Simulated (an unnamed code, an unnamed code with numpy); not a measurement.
# NaC: band edges against volume, part 3 of 3

How does the volume move the gap of NaC?

unnamed code; DFT PBE, scalar-relativistic, plane waves, PAW.

So far, gap on the ground-state mesh (eV): step 2 (tight relaxation) 3.50; step 5 (curvature at the band edges, V/V0 1.06) 3.54; step 8 (curvature at the band edges, V/V0 1.03) 3.52; step 11 (effective masses, V/V0 0.97) 3.48; step 14 (effective masses, V/V0 0.94) 3.45.

### 16. Band mesh and path, V/V0 0.9

File input.yaml:

```yaml
crystal:
  lattice:
    - [-1.9867211472, 2.6532778417, 3.0823504207]
    - [1.9867211472, -2.6532778417, 3.0823504207]
    - [1.9867211472, 2.6532778417, -3.0823504207]
  atoms:
    - { symbol: Na, position: [0.7569136316, 0.7569136316, 0.0] }
    - { symbol: Na, position: [0.2430863684, 0.2430863684, 0.0] }
    - { symbol: C, position: [0.6184633407, 0.0, 0.6184633407] }
    - { symbol: C, position: [0.3815366593, 0.0, 0.3815366593] }
kpoints:
  mp_grid: { grid: [8, 8, 8] }
  band_path:
    path:
      - [[0.0, 0.0, 0.0], [0.5, 0.5, -0.5], [0.35386036, 0.64613964, -0.35386036]]
      - [[-0.35386036, 0.35386036, 0.35386036], [0.0, 0.0, 0.0], [0.43524285, -0.43524285, 0.43524285]]
      - [[0.56475715, 0.43524285, -0.43524285], [0.5, 0.5, -0.5]]
      - [[0.0, 0.0, 0.0], [0.0, 0.5, 0.0], [0.25, 0.25, 0.25], [0.5, 0.0, 0.0], [0.0, 0.0, 0.0], [0.0, 0.0, 0.5], [0.25, 0.25, 0.25]]
    npoints: 8
hamiltonian:
  xc: pbe
scf:
  occupations: { method: gaussian, width: 0.01 }
  n_extra_bands: 10
output:
  eigenvalues: true
  boltztrap: { nscf_kmesh: [12, 12, 12] }
checkpoint:
  read: start.run
  write: ck
  compress: false
  write_wavefunctions: false
  write_every: 100000
```

Launch:

```bash
> dft run input.yaml --threads 4 --pin off --max-ram 8192MiB --backend cpu --events-out ev --progress --plain --runs-dir out
```

It took 6.7 s on 4 threads of Intel Xeon Platinum 8259CL at 2.50GHz (Skylake/Cascade Lake), shared host; peak memory 0.5 GiB.

### 17. Curvature at the band edges, V/V0 0.9

input.yaml, the sections that differ from step 16:

```yaml
kpoints:
  mp_grid: { grid: [8, 8, 8] }
output:
  eigenvalues: true
  eigenstates:
    kpoints:
      - [0.0, 0.0, -0.5]
      - [-0.002529572, 0.002529572, -0.497470428]
      - [0.003378258, -0.003378258, -0.496621742]
      - [0.00392457, 0.00392457, -0.50392457]
      - [0.000600112, -0.000600112, -0.495822533]
      - [-0.004177467, 0.004177467, -0.500600112]
      - [0.000986413, 0.004563768, -0.500986413]
      - [-0.004563768, -0.000986413, -0.495436232]
      [... 151 more points cut here ...]
# crystal, hamiltonian, scf, checkpoint: as in step 16
```

It took 3.6 s on 4 threads; peak memory 0.46 GiB; 13 s of CPU time.

At V/V0 = 0.9 the gap is 3.41 eV, from W to T, against 3.45 eV (W to T) at 0.94.

### 18. Another volume, V/V0 0.85

The cell differs from the one that the last finished run ended in (a 4.526 → 4.431 Å, b 4.526 → 4.431 Å, c 4.526 → 4.431 Å, α 127.9 → 127.0°, β 108.2 → 109.0°).

File input.yaml:

```yaml
crystal:
  lattice:
    - [-1.9771212461, 2.5722721794, 3.0173649953]
    - [1.9771212461, -2.5722721794, 3.0173649953]
    - [1.9771212461, 2.5722721794, -3.0173649953]
  atoms:
    - { symbol: Na, position: [0.7551456371, 0.7551456371, 0.0] }
    - { symbol: Na, position: [0.2448543629, 0.2448543629, 0.0] }
    - { symbol: C, position: [0.6161670948, 0.0, 0.6161670948] }
    - { symbol: C, position: [0.3838329052, 0.0, 0.3838329052] }
kpoints:
  mp_grid: { grid: [8, 8, 8] }
hamiltonian:
  xc: pbe
scf:
  occupations: { method: gaussian, width: 0.02 }
output:
  forces: true
  stress: true
  eigenvalues: true
relax:
  adjacent_minimum: "off"
  f_tol: 0.001
  max_steps: 60
  cell: { stress_tol: 0.02, fix: [volume] }
```

The job ended after 18 s (4 threads; peak memory 0.46 GiB).

The relaxation ends with a largest force component of 5.8e-4 eV/Å.

### 19. Band mesh and path, V/V0 0.85

File input.yaml:

```yaml
crystal:
  lattice:
    - [-1.9315300848, 2.6211593506, 3.030980695]
    - [1.9315300848, -2.6211593506, 3.030980695]
    - [1.9315300848, 2.6211593506, -3.030980695]
  atoms:
    - { symbol: Na, position: [0.7584249162, 0.7584249162, 0.0] }
    - { symbol: Na, position: [0.2415750838, 0.2415750838, 0.0] }
    - { symbol: C, position: [0.6196490905, 0.0, 0.6196490905] }
    - { symbol: C, position: [0.3803509095, 0.0, 0.3803509095] }
kpoints:
  mp_grid: { grid: [8, 8, 8] }
  band_path:
    path:
      - [[0.0, 0.0, 0.0], [0.5, 0.5, -0.5], [0.35152585, 0.64847415, -0.35152585]]
      - [[-0.35152585, 0.35152585, 0.35152585], [0.0, 0.0, 0.0], [0.43696509, -0.43696509, 0.43696509]]
      - [[0.56303491, 0.43696509, -0.43696509], [0.5, 0.5, -0.5]]
      - [[0.0, 0.0, 0.0], [0.0, 0.5, 0.0], [0.25, 0.25, 0.25], [0.5, 0.0, 0.0], [0.0, 0.0, 0.0], [0.0, 0.0, 0.5], [0.25, 0.25, 0.25]]
    npoints: 8
hamiltonian:
  xc: pbe
scf:
  occupations: { method: gaussian, width: 0.01 }
  n_extra_bands: 10
output:
  eigenvalues: true
  boltztrap: { nscf_kmesh: [12, 12, 12] }
checkpoint:
  read: start.run
  write: ck
  compress: false
  write_wavefunctions: false
  write_every: 100000
```

The job ended after 6.4 s (4 threads; peak memory 0.48 GiB; 24 s of CPU time).

The electronic bands at the labelled points (eV, zero at the Fermi level of the run; v1 is the highest filled band, c1 the lowest empty one):

```
     point     v4     v3     v2     v1    c1    c2    c3    c4
         Γ  -4.40  -3.44  -2.54  -2.31  2.62  4.30  4.90  8.25
   halfway  -4.75  -3.84  -2.43  -2.10  3.72  4.75  5.40  6.17
         X  -5.04  -3.83  -2.55  -2.21  4.46  5.25  5.30  6.26
   halfway  -4.96  -3.72  -2.81  -2.17  4.41  4.71  5.11  6.78
        F2  -4.77  -3.45  -3.34  -2.11  3.74  4.32  4.68  7.14
jump to Σ0  -4.77  -3.45  -3.34  -2.11  3.74  4.32  4.68  7.14
   halfway  -4.37  -3.81  -2.71  -2.23  3.04  3.27  4.68  7.88
         Γ  -4.40  -3.44  -2.54  -2.31  2.62  4.30  4.90  8.25
   halfway  -5.24  -3.06  -2.38  -2.06  3.18  4.37  4.38  6.70
        Y0  -5.09  -3.78  -2.53  -2.13  4.42  4.96  5.19  6.20
jump to U0  -5.09  -3.78  -2.53  -2.13  4.42  4.96  5.19  6.20
   halfway  -5.05  -3.82  -2.54  -2.19  4.45  5.17  5.27  6.24
         X  -5.04  -3.83  -2.55  -2.21  4.46  5.25  5.30  6.26
 jump to Γ  -4.40  -3.44  -2.54  -2.31  2.62  4.30  4.90  8.25
   halfway  -4.44  -3.74  -2.58  -2.29  2.84  3.92  5.06  7.96
         R  -4.47  -3.92  -2.68  -2.36  2.36  4.81  5.15  6.67
   halfway  -4.71  -3.79  -2.80  -2.00  2.16  3.91  6.66  6.87
         W  -4.89  -3.59  -2.98  -1.67  2.02  3.52  7.13  7.39
   halfway  -5.17  -3.11  -2.93  -1.79  2.85  3.29  6.25  7.84
         S  -5.40  -2.91  -2.40  -2.09  3.07  4.39  5.08  6.98
   halfway  -5.01  -3.02  -2.38  -2.36  2.93  4.36  4.99  7.22
         Γ  -4.40  -3.44  -2.54  -2.31  2.62  4.30  4.90  8.25
   halfway  -4.84  -3.20  -2.73  -2.12  2.88  2.97  5.48  8.63
         T  -5.02  -3.39  -2.88  -1.71  1.67  3.22  7.57  7.68
   halfway  -4.96  -3.49  -2.94  -1.69  1.84  3.36  7.40  7.50
         W  -4.89  -3.59  -2.98  -1.67  2.02  3.52  7.13  7.39
```

On this path the gap is indirect, 3.34 eV, with the valence top at W and the conduction bottom at T. The least direct gap is 3.38 eV.

### 20. Effective masses, V/V0 0.85

input.yaml, the sections that differ from step 19:

```yaml
kpoints:
  mp_grid: { grid: [8, 8, 8] }
output:
  eigenvalues: true
  eigenstates:
    kpoints:
      - [0.0, 0.0, -0.5]
      - [-0.0024593, 0.0024593, -0.4975407]
      - [0.003337364, -0.003337364, -0.496662636]
      - [0.003859164, 0.003859164, -0.503859164]
      - [0.000620884, -0.000620884, -0.495901139]
      - [-0.004098861, 0.004098861, -0.500620884]
      - [0.000989853, 0.004467829, -0.500989853]
      - [-0.004467829, -0.000989853, -0.495532171]
      [... 151 more points cut here ...]
# crystal, hamiltonian, scf, checkpoint: as in step 19
```

Wall time 3.6 s (4 threads); peak memory 0.42 GiB.

At V/V0 = 0.85 the gap is 3.34 eV, from W to T, against 3.41 eV (W to T) at 0.9.

### 21. The series

This step: DFT PBE, scalar-relativistic, plane waves, PAW (unnamed code with numpy post-processing).

Series, by row:

```
V/V0  pressure (GPa)  gap (eV)  VBM  CBM  electron conductivity mass (m_e)  hole conductivity mass (m_e)
1.06           -1.49     3.541    W    T                             0.877                          2.18
1.03            -0.8     3.523    W    T                             0.873                          2.22
0.97            0.93     3.477    W    T                             0.862                          2.11
0.94            2.03      3.45    W    T                             0.847                          2.12
 0.9            3.78     3.407    W    T                              0.84                          2.19
0.85            6.55     3.341    W    T                             0.822                          2.14
```

The gap by pressure:

```
pressure (GPa)  gap (eV)
         -1.49      3.54
         -0.80      3.52
          0.93      3.48
          2.03      3.45
          3.78      3.41
          6.55      3.34
```

### 22. Outcome

* V/V0, first and last: 1.06 and 0.85
* pressure (GPa), first and last: -1.49 and 6.55
* gap (eV), first and last: 3.541 and 3.341
* electron conductivity mass (m_e), first and last: 0.877 and 0.822
* hole conductivity mass (m_e), first and last: 2.18 and 2.14

The gap narrows with pressure over the whole range. A real crystal may change phase within this range. Semilocal functionals usually give gaps that are too small, and light masses that are too light along with them. Principal masses come from a fit over all directions and scatter against single directions by up to about 15 % where the bands are not parabolic.

[Launcher and loader lines and one remark on files are left out of these logs.]

[Logs are printed without paths, hosts, clocks, repeated set-up lines and the standing remarks that a program may print on its own settings, such as how far it seeks lower states.]

[Hosts, paths, dates, database ids (printed as entryN), source tags and the programs' standing remarks are cut or masked in the printed files.]
